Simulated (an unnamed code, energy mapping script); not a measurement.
# EuAl2Ga2: J from the energies of magnetic orders, part 2 of 3

Aim: the exchange couplings of EuAl2Ga2 from the energies of a few collinear orders, and the ordering temperature that they give.

PBEsol with U = 7.2 eV on Eu f, ortho-atomic projectors, ortho-atomic projectors, high accuracy preset; plane waves, U on orthogonalised atomic orbitals unless named otherwise, collinear spin, no spin–orbit coupling.

So far. Step 3 (Order 1: parallel, cell A of 10 atoms): The run ends ferromagnetic. Step 4 (Order 2: compensated +−, cell A of 10 atoms): The run ends antiferromagnetic, 0.58 meV a magnetic atom above the parallel order of its cell (energies taken at zero occupation width, not the printed F).

## (5) Parallel start in cell B (10 atoms)

The parallel order again, as the reference for this cell.

This run holds the same structure in another cell (a 4.272 → 6.042 Å, b 6.258 → 6.042 Å, c 8.545 → 6.258 Å, α 110.0 → 90.0°, β 90.0 → 118.9°, γ 110.0 → 90.0°).

The input, input.yaml:

```yaml
crystal:
  lattice:
    - [-4.272304148, 4.272304148, 0.0]
    - [4.272304148, 4.272304148, 0.0]
    - [2.136152074, -2.136152074, -5.480605518]
  atoms:
    - { symbol: Eu, position: [0.0, 0.0, 0.0], spin: 7.0 }
    - { symbol: Eu, position: [0.5, 0.5, 0.0], spin: 7.0 }
    - { symbol: Al, position: [0.0, 0.25, 0.5] }
    - { symbol: Al, position: [0.5, 0.75, 0.5] }
    - { symbol: Al, position: [0.5, 0.25, 0.5] }
    - { symbol: Al, position: [0.0, 0.75, 0.5] }
    - { symbol: Ga, position: [0.38587832, 0.0, 0.77175664] }
    - { symbol: Ga, position: [0.88587832, 0.5, 0.77175664] }
    - { symbol: Ga, position: [0.61412168, 0.0, 0.22824336] }
    - { symbol: Ga, position: [0.11412168, 0.5, 0.22824336] }
magnetization:
  spin_polarized: true
kpoints:
  mp_grid: { grid: [6, 5, 6] }
hamiltonian:
  xc: pbesol
  hubbard:
    sites:
      - { species: Eu, l: f, u_eff: 7.2 }
      - { site: 0, l: f, u_eff: 7.2, starting_ns: [{ spin: up, occupation_matrix: eu1_major }, { spin: down, occupation_matrix: eu1_minor }] }
      - { site: 1, l: f, u_eff: 7.2, starting_ns: [{ spin: up, occupation_matrix: eu1_major }, { spin: down, occupation_matrix: eu1_minor }] }
    projectors: ortho-atomic
    occupation_matrices:
      eu1_major:
        matrix:
          - [0.993, 0.0, 0.0, 0.0, 0.0, 0.0, 0.0]
          - [0.0, 0.992, 0.0, 0.0, 0.0, 0.0, 0.0]
          - [0.0, 0.0, 0.992, 0.0, 0.0, 0.0, 0.0]
          - [0.0, 0.0, 0.0, 0.992, 0.0, 0.0, 0.0]
          - [0.0, 0.0, 0.0, 0.0, 0.988, 0.0, 0.0]
          - [0.0, 0.0, 0.0, 0.0, 0.0, 0.992, 0.0]
          - [0.0, 0.0, 0.0, 0.0, 0.0, 0.0, 0.992]
      eu1_minor:
        matrix:
          - [0.001, 0.0, 0.0, 0.0, 0.0, 0.0, 0.0]
          - [0.0, 0.001, 0.0, 0.0, 0.0, 0.0, 0.0]
          - [0.0, 0.0, 0.001, 0.0, 0.0, 0.0, 0.0]
          - [0.0, 0.0, 0.0, 0.001, 0.0, 0.0, 0.0]
          - [0.0, 0.0, 0.0, 0.0, 0.002, 0.0, 0.0]
          - [0.0, 0.0, 0.0, 0.0, 0.0, 0.001, 0.0]
          - [0.0, 0.0, 0.0, 0.0, 0.0, 0.0, 0.001]
scf:
  occupations: { method: fermi_dirac, width: 0.1 }
output:
  eigenvalues: true
accuracy: high
```

Launch:

```bash
$ dft run input.yaml --threads 4 --pin off --max-ram 8192MiB --backend cpu --events-out ev --progress --plain --runs-dir out
```

Numbers of over 12 decimals in the logs are rounded to 6 here.

What it wrote:

```text
[...]
Crystal: 10 atoms, lattice volume = 200.070 Å³
Basis set: ecut = 420 eV, 3937 PW (Γ)
Bands: 68, of which v1, the nominal top of the filled ones, is band 49 counted from 1 (48 counted from 0)
Symmetry: 16 space group operations
[...]
k-points: 39 of 180
[...]
Starting moments: Σ|m| = 14 μB on 2 of 10 sites
[...]
k-point 0 ↑: bands = [... 45 lower, 7.7253, 7.7292, 7.7338, 7.7346, 7.7652, 7.7736, 7.7746, 7.8453, ... 15 higher]
  k-point 1 ↑: bands = [... 45 lower, 7.6814, 7.7293, 7.7325, 7.7529, 7.7619, 7.8546, 7.8583, 7.9748, ... 15 higher]
  k-point 2 ↑: bands = [... 45 lower, 7.6815, 7.7293, 7.7298, 7.7528, 7.8542, 7.8583, 8.1874, 8.1878, ... 15 higher]
  k-point 38 ↓: bands = [... 45 lower, 11.8052, 11.9488, 12.1257, 12.3213, 12.7086, 13.0912, 13.7173, 13.8621, ... 15 higher]
Occupation matrices written to <dir>
[key lines of the parts left out:]
SCF converged after 13 iterations
Magnetization: 14.1699 μB (56.0849 up, 41.9151 down)
Free energy (F): -34403.506532 eV
Fermi energy:    10.192816 eV
```

It took 29 s on 4 threads of Arm Neoverse V2, shared host; peak memory 1.4 GiB.

The run ends ferromagnetic. For each magnetic atom its energy differs from the parallel run of the first cell by 5.17 meV, an error that one common reference would have brought in.

## (6) Run 4 (compensated +−; cell B, 10 atoms)

This order reverses 4 of the 4 neighbours at 4.27 Å, 0 of the 4 neighbours at 6.04 Å and 4 of the 8 neighbours at 6.26 Å, counted for an average magnetic atom.

Changes to input.yaml since step 5:

```diff
@@ -7,3 +7,3 @@
     - { symbol: Eu, position: [0.0, 0.0, 0.0], spin: 7.0 }
-    - { symbol: Eu, position: [0.5, 0.5, 0.0], spin: 7.0 }
+    - { symbol: Eu, position: [0.5, 0.5, 0.0], spin: -7.0 }
     - { symbol: Al, position: [0.0, 0.25, 0.5] }
@@ -26,3 +26,3 @@
       - { site: 0, l: f, u_eff: 7.2, starting_ns: [{ spin: up, occupation_matrix: eu1_major }, { spin: down, occupation_matrix: eu1_minor }] }
-      - { site: 1, l: f, u_eff: 7.2, starting_ns: [{ spin: up, occupation_matrix: eu1_major }, { spin: down, occupation_matrix: eu1_minor }] }
+      - { site: 1, l: f, u_eff: 7.2, starting_ns: [{ spin: up, occupation_matrix: eu1_minor }, { spin: down, occupation_matrix: eu1_major }] }
     projectors: ortho-atomic
```

What it wrote:

```text
[...]
Crystal: 10 atoms, lattice volume = 200.070 Å³
Basis set: ecut = 420 eV, 3937 PW (Γ)
Bands: 68, of which v1, the nominal top of the filled ones, is band 49 counted from 1 (48 counted from 0)
Symmetry: 8 space group operations
[...]
k-points: 39 of 180
[...]
Starting moments: Σ|m| = 14 μB on 2 of 10 sites
[...]
k-point 1 ↑: bands = [... 45 lower, 7.9247, 7.9657, 9.1105, 9.7178, 10.3909, 10.6940, 10.7183, 10.7269, ... 15 higher]
  k-point 2 ↑: bands = [... 45 lower, 8.0790, 8.1467, 8.7028, 9.6652, 9.8650, 10.8613, 10.8708, 11.7873, ... 15 higher]
  k-point 38 ↓: bands = [... 45 lower, 8.6542, 8.7434, 9.2808, 9.8371, 10.8888, 11.0514, 11.3949, 11.7501, ... 15 higher]
Occupation matrices written to <dir>
[key lines of the parts left out:]
SCF converged after 13 iterations
Magnetization: 0.0000 μB (49.0000 up, 49.0000 down)
Free energy (F): -34403.501628 eV
Fermi energy:    10.192831 eV
```

Run time: 16 s. Hardware: 4 threads; peak memory 1.3 GiB.

The run ends antiferromagnetic, 2.28 meV a magnetic atom above the parallel order of its cell (energies taken at zero occupation width, not the printed F).

## (7) Order 5: parallel, cell C of 10 atoms

The parallel order again, as the reference for this cell.

This run holds the same structure in another cell (a 6.042 → 4.272 Å, b 6.042 → 4.272 Å, c 6.258 → 10.961 Å, β 118.9 → 90.0°).

The input, input.yaml:

```yaml
crystal:
  lattice:
    - [0.0, -4.272304148, 0.0]
    - [-4.272304148, 0.0, 0.0]
    - [0.0, 0.0, -10.961211036]
  atoms:
    - { symbol: Eu, position: [0.5, 0.5, 0.5], spin: 7.0 }
    - { symbol: Eu, position: [0.0, 0.0, 0.0], spin: 7.0 }
    - { symbol: Al, position: [0.0, 0.5, 0.25] }
    - { symbol: Al, position: [0.5, 0.0, 0.75] }
    - { symbol: Al, position: [0.5, 0.0, 0.25] }
    - { symbol: Al, position: [0.0, 0.5, 0.75] }
    - { symbol: Ga, position: [0.5, 0.5, 0.88587832] }
    - { symbol: Ga, position: [0.0, 0.0, 0.38587832] }
    - { symbol: Ga, position: [0.5, 0.5, 0.11412168] }
    - { symbol: Ga, position: [0.0, 0.0, 0.61412168] }
magnetization:
  spin_polarized: true
kpoints:
  mp_grid: { grid: [7, 7, 3] }
hamiltonian:
  xc: pbesol
  hubbard:
    sites:
      - { species: Eu, l: f, u_eff: 7.2 }
      - { site: 0, l: f, u_eff: 7.2, starting_ns: [{ spin: up, occupation_matrix: eu1_major }, { spin: down, occupation_matrix: eu1_minor }] }
      - { site: 1, l: f, u_eff: 7.2, starting_ns: [{ spin: up, occupation_matrix: eu1_major }, { spin: down, occupation_matrix: eu1_minor }] }
    projectors: ortho-atomic
    occupation_matrices:
      eu1_major:
        matrix:
          - [0.993, 0.0, 0.0, 0.0, 0.0, 0.0, 0.0]
          - [0.0, 0.992, 0.0, 0.0, 0.0, 0.0, 0.0]
          - [0.0, 0.0, 0.992, 0.0, 0.0, 0.0, 0.0]
          - [0.0, 0.0, 0.0, 0.992, 0.0, 0.0, 0.0]
          - [0.0, 0.0, 0.0, 0.0, 0.988, 0.0, 0.0]
          - [0.0, 0.0, 0.0, 0.0, 0.0, 0.992, 0.0]
          - [0.0, 0.0, 0.0, 0.0, 0.0, 0.0, 0.992]
      eu1_minor:
        matrix:
          - [0.001, 0.0, 0.0, 0.0, 0.0, 0.0, 0.0]
          - [0.0, 0.001, 0.0, 0.0, 0.0, 0.0, 0.0]
          - [0.0, 0.0, 0.001, 0.0, 0.0, 0.0, 0.0]
          - [0.0, 0.0, 0.0, 0.001, 0.0, 0.0, 0.0]
          - [0.0, 0.0, 0.0, 0.0, 0.002, 0.0, 0.0]
          - [0.0, 0.0, 0.0, 0.0, 0.0, 0.001, 0.0]
          - [0.0, 0.0, 0.0, 0.0, 0.0, 0.0, 0.001]
scf:
  occupations: { method: fermi_dirac, width: 0.1 }
output:
  eigenvalues: true
accuracy: high
```

What it wrote:

```text
[...]
Crystal: 10 atoms, lattice volume = 200.070 Å³
Basis set: ecut = 420 eV, 3901 PW (Γ)
Bands: 68, of which v1, the nominal top of the filled ones, is band 49 counted from 1 (48 counted from 0)
Symmetry: 32 space group operations
[...]
k-points: 20 of 147
[...]
Starting moments: Σ|m| = 14 μB on 2 of 10 sites
[...]
k-point 0 ↑: bands = [... 45 lower, 7.7230, 7.7285, 7.7820, 7.7820, 8.2770, 8.2770, 8.4830, 9.1666, ... 15 higher]
  k-point 1 ↑: bands = [... 45 lower, 7.7271, 7.7580, 7.9783, 7.9783, 8.1899, 8.1899, 8.2057, 8.6458, ... 15 higher]
  k-point 2 ↑: bands = [... 45 lower, 7.6873, 7.7061, 7.7355, 7.7601, 8.0239, 8.2913, 8.9094, 8.9962, ... 15 higher]
  k-point 19 ↓: bands = [... 45 lower, 12.7576, 12.8804, 13.1353, 13.3162, 13.5252, 15.7140, 15.8689, 15.9638, ... 15 higher]
Occupation matrices written to <dir>
[key lines of the parts left out:]
SCF converged after 13 iterations
Magnetization: 14.1184 μB (56.0592 up, 41.9408 down)
Free energy (F): -34403.539230 eV
Fermi energy:    10.158476 eV
```

Run time: 12 s. Hardware: 4 threads; peak memory 0.99 GiB; 46 s of CPU time.

The run ends ferromagnetic. For each magnetic atom its energy differs from the parallel run of the first cell by -14.48 meV, an error that one common reference would have brought in.

## (8) Run 6 (compensated +−; cell C, 10 atoms)

This order reverses 0 of the 4 neighbours at 4.27 Å, 0 of the 4 neighbours at 6.04 Å and 8 of the 8 neighbours at 6.26 Å, counted for an average magnetic atom.

Changes to input.yaml since step 7:

```diff
@@ -7,3 +7,3 @@
     - { symbol: Eu, position: [0.5, 0.5, 0.5], spin: 7.0 }
-    - { symbol: Eu, position: [0.0, 0.0, 0.0], spin: 7.0 }
+    - { symbol: Eu, position: [0.0, 0.0, 0.0], spin: -7.0 }
     - { symbol: Al, position: [0.0, 0.5, 0.25] }
@@ -26,3 +26,3 @@
       - { site: 0, l: f, u_eff: 7.2, starting_ns: [{ spin: up, occupation_matrix: eu1_major }, { spin: down, occupation_matrix: eu1_minor }] }
-      - { site: 1, l: f, u_eff: 7.2, starting_ns: [{ spin: up, occupation_matrix: eu1_major }, { spin: down, occupation_matrix: eu1_minor }] }
+      - { site: 1, l: f, u_eff: 7.2, starting_ns: [{ spin: up, occupation_matrix: eu1_minor }, { spin: down, occupation_matrix: eu1_major }] }
     projectors: ortho-atomic
```

What it wrote:

```text
[...]
Crystal: 10 atoms, lattice volume = 200.070 Å³
Basis set: ecut = 420 eV, 3901 PW (Γ)
Bands: 68, of which v1, the nominal top of the filled ones, is band 49 counted from 1 (48 counted from 0)
Symmetry: 16 space group operations
[...]
k-points: 20 of 147
[...]
Starting moments: Σ|m| = 14 μB on 2 of 10 sites
[...]
k-point 1 ↑: bands = [... 45 lower, 8.6751, 9.1383, 9.7971, 10.3845, 10.6736, 10.7003, 10.7003, 10.8882, ... 15 higher]
  k-point 2 ↑: bands = [... 45 lower, 9.0889, 9.4960, 9.8325, 10.2510, 10.2780, 10.7893, 11.0860, 11.1024, ... 15 higher]
  k-point 19 ↓: bands = [... 45 lower, 7.7857, 7.8849, 7.9126, 7.9868, 9.8569, 10.1830, 12.1433, 12.6311, ... 15 higher]
Occupation matrices written to <dir>
[key lines of the parts left out:]
SCF converged after 13 iterations
Magnetization: 0.0000 μB (49.0000 up, 49.0000 down)
Free energy (F): -34403.541340 eV
Fermi energy:    10.165499 eV
```

It took 7.2 s on 4 threads; peak memory 0.97 GiB.

The run ends antiferromagnetic, 0.87 meV a magnetic atom below the parallel order of its cell (energies taken at zero occupation width, not the printed F).

## (9) Run 7 (parallel; cell D, 15 atoms)

The parallel order again, as the reference for this cell.

The input, input.yaml:

```yaml
crystal:
  lattice:
    - [4.272304148, -4.272304148, 0.0]
    - [2.136152074, -2.136152074, -5.480605518]
    - [8.544608296, 4.272304148, 0.0]
  atoms:
    - { symbol: Eu, position: [0.0, 0.0, 0.0], spin: 7.0 }
    - { symbol: Eu, position: [0.333333333, 0.0, 0.333333333], spin: 7.0 }
    - { symbol: Eu, position: [0.666666667, 0.0, 0.666666667], spin: 7.0 }
    - { symbol: Al, position: [0.916666667, 0.5, 0.166666667] }
    - { symbol: Al, position: [0.25, 0.5, 0.5] }
    - { symbol: Al, position: [0.583333333, 0.5, 0.833333333] }
    - { symbol: Al, position: [0.416666667, 0.5, 0.166666667] }
    - { symbol: Al, position: [0.75, 0.5, 0.5] }
    - { symbol: Al, position: [0.083333333, 0.5, 0.833333333] }
    - { symbol: Ga, position: [0.61412168, 0.77175664, 0.0] }
    - { symbol: Ga, position: [0.947455013, 0.77175664, 0.333333333] }
    - { symbol: Ga, position: [0.280788347, 0.77175664, 0.666666667] }
    - { symbol: Ga, position: [0.38587832, 0.22824336, 0.0] }
    - { symbol: Ga, position: [0.719211653, 0.22824336, 0.333333333] }
    - { symbol: Ga, position: [0.052544987, 0.22824336, 0.666666667] }
magnetization:
  spin_polarized: true
kpoints:
  mp_grid: { grid: [6, 6, 6] }
hamiltonian:
  xc: pbesol
  hubbard:
    sites:
      - { species: Eu, l: f, u_eff: 7.2 }
      - { site: 0, l: f, u_eff: 7.2, starting_ns: [{ spin: up, occupation_matrix: eu1_major }, { spin: down, occupation_matrix: eu1_minor }] }
      - { site: 1, l: f, u_eff: 7.2, starting_ns: [{ spin: up, occupation_matrix: eu1_major }, { spin: down, occupation_matrix: eu1_minor }] }
      - { site: 2, l: f, u_eff: 7.2, starting_ns: [{ spin: up, occupation_matrix: eu1_major }, { spin: down, occupation_matrix: eu1_minor }] }
    projectors: ortho-atomic
    occupation_matrices:
      eu1_major:
        matrix:
          - [0.993, 0.0, 0.0, 0.0, 0.0, 0.0, 0.0]
          - [0.0, 0.992, 0.0, 0.0, 0.0, 0.0, 0.0]
          - [0.0, 0.0, 0.992, 0.0, 0.0, 0.0, 0.0]
          - [0.0, 0.0, 0.0, 0.992, 0.0, 0.0, 0.0]
          - [0.0, 0.0, 0.0, 0.0, 0.988, 0.0, 0.0]
          - [0.0, 0.0, 0.0, 0.0, 0.0, 0.992, 0.0]
          - [0.0, 0.0, 0.0, 0.0, 0.0, 0.0, 0.992]
      eu1_minor:
        matrix:
          - [0.001, 0.0, 0.0, 0.0, 0.0, 0.0, 0.0]
          - [0.0, 0.001, 0.0, 0.0, 0.0, 0.0, 0.0]
          - [0.0, 0.0, 0.001, 0.0, 0.0, 0.0, 0.0]
          - [0.0, 0.0, 0.0, 0.001, 0.0, 0.0, 0.0]
          - [0.0, 0.0, 0.0, 0.0, 0.002, 0.0, 0.0]
          - [0.0, 0.0, 0.0, 0.0, 0.0, 0.001, 0.0]
          - [0.0, 0.0, 0.0, 0.0, 0.0, 0.0, 0.001]
scf:
  occupations: { method: fermi_dirac, width: 0.1 }
output:
  eigenvalues: true
accuracy: high
```

What it wrote:

```text
[...]
Crystal: 15 atoms, lattice volume = 300.106 Å³
Basis set: ecut = 420 eV, 5867 PW (Γ)
Bands: 101, of which v1, the nominal top of the filled ones, is band 74 counted from 1 (73 counted from 0)
Symmetry: 24 space group operations
[...]
k-points: 46 of 216
[...]
Starting moments: Σ|m| = 21 μB on 3 of 15 sites
[...]
k-point 0 ↑: bands = [... 70 lower, 7.7229, 7.7305, 7.7365, 7.7365, 7.7699, 7.7699, 7.7776, 7.7777, ... 23 higher]
  k-point 1 ↑: bands = [... 70 lower, 7.7246, 7.7250, 7.7356, 7.7377, 7.7456, 7.7462, 7.7696, 7.8034, ... 23 higher]
  k-point 2 ↑: bands = [... 70 lower, 7.7196, 7.7248, 7.7271, 7.7332, 7.7351, 7.7621, 7.8058, 7.8324, ... 23 higher]
  k-point 45 ↓: bands = [... 70 lower, 12.1340, 12.4969, 12.7572, 13.0390, 13.1114, 13.7214, 13.8122, 13.9322, ... 23 higher]
Occupation matrices written to <dir>
[key lines of the parts left out:]
SCF converged after 19 iterations
Magnetization: 21.2383 μB (84.1192 up, 62.8808 down)
Free energy (F): -51605.263770 eV
Fermi energy:    10.178725 eV
```

Run time: 1.8 min. Hardware: 4 threads; peak memory 2.9 GiB.

The run ends ferromagnetic. For each magnetic atom its energy differs from the parallel run of the first cell by 3.77 meV, an error that one common reference would have brought in.

## (10) Uncompensated ++− start in cell D (15 atoms)

This order reverses 2.67 of the 4 neighbours at 4.27 Å, 1.33 of the 4 neighbours at 6.04 Å and 2.67 of the 8 neighbours at 6.26 Å, counted for an average magnetic atom.

Changes to input.yaml since step 9:

```diff
@@ -8,3 +8,3 @@
     - { symbol: Eu, position: [0.333333333, 0.0, 0.333333333], spin: 7.0 }
-    - { symbol: Eu, position: [0.666666667, 0.0, 0.666666667], spin: 7.0 }
+    - { symbol: Eu, position: [0.666666667, 0.0, 0.666666667], spin: -7.0 }
     - { symbol: Al, position: [0.916666667, 0.5, 0.166666667] }
@@ -32,3 +32,3 @@
       - { site: 1, l: f, u_eff: 7.2, starting_ns: [{ spin: up, occupation_matrix: eu1_major }, { spin: down, occupation_matrix: eu1_minor }] }
-      - { site: 2, l: f, u_eff: 7.2, starting_ns: [{ spin: up, occupation_matrix: eu1_major }, { spin: down, occupation_matrix: eu1_minor }] }
+      - { site: 2, l: f, u_eff: 7.2, starting_ns: [{ spin: up, occupation_matrix: eu1_minor }, { spin: down, occupation_matrix: eu1_major }] }
     projectors: ortho-atomic
```

What it wrote:

```text
[...]
Crystal: 15 atoms, lattice volume = 300.106 Å³
Basis set: ecut = 420 eV, 5867 PW (Γ)
Bands: 101, of which v1, the nominal top of the filled ones, is band 74 counted from 1 (73 counted from 0)
Symmetry: 8 space group operations
[...]
k-points: 46 of 216
[...]
Starting moments: Σ|m| = 21 μB on 3 of 15 sites
[...]
k-point 1 ↑: bands = [... 70 lower, 7.7985, 7.8358, 7.8980, 7.9371, 8.1873, 9.5986, 10.0271, 10.2759, ... 23 higher]
  k-point 2 ↑: bands = [... 70 lower, 7.8416, 7.8607, 7.8653, 8.2791, 8.4367, 9.1559, 9.5362, 10.7501, ... 23 higher]
  k-point 45 ↓: bands = [... 70 lower, 10.5250, 11.1137, 11.5736, 11.5794, 11.7982, 11.9470, 11.9677, 12.1196, ... 23 higher]
Occupation matrices written to <dir>
[key lines of the parts left out:]
SCF converged after 14 iterations
Magnetization: 7.0781 μB (77.0391 up, 69.9609 down)
Free energy (F): -51605.254713 eV
Fermi energy:    10.178607 eV
```

It took 82 s on 4 threads; peak memory 2.8 GiB; 5.4 min of CPU time.

The run ends ferrimagnetic, 2.82 meV a magnetic atom above the parallel order of its cell (energies taken at zero occupation width, not the printed F).

[end of part 2 of 3]

[Logs and program files are shortened in this print: banners, set-up blocks, solver, clock and traceback lines can be left out without a mark of their own.]

[Logs are printed without paths, hosts, clocks, repeated set-up lines and the standing remarks that a program may print on its own settings, such as how far it seeks lower states.]

[Hosts, paths, dates, database ids (printed as entryN), source tags and the programs' standing remarks are cut or masked in the printed files.]

[Where a cell is said to come from a database of computed structures, the database is the Materials Project.]
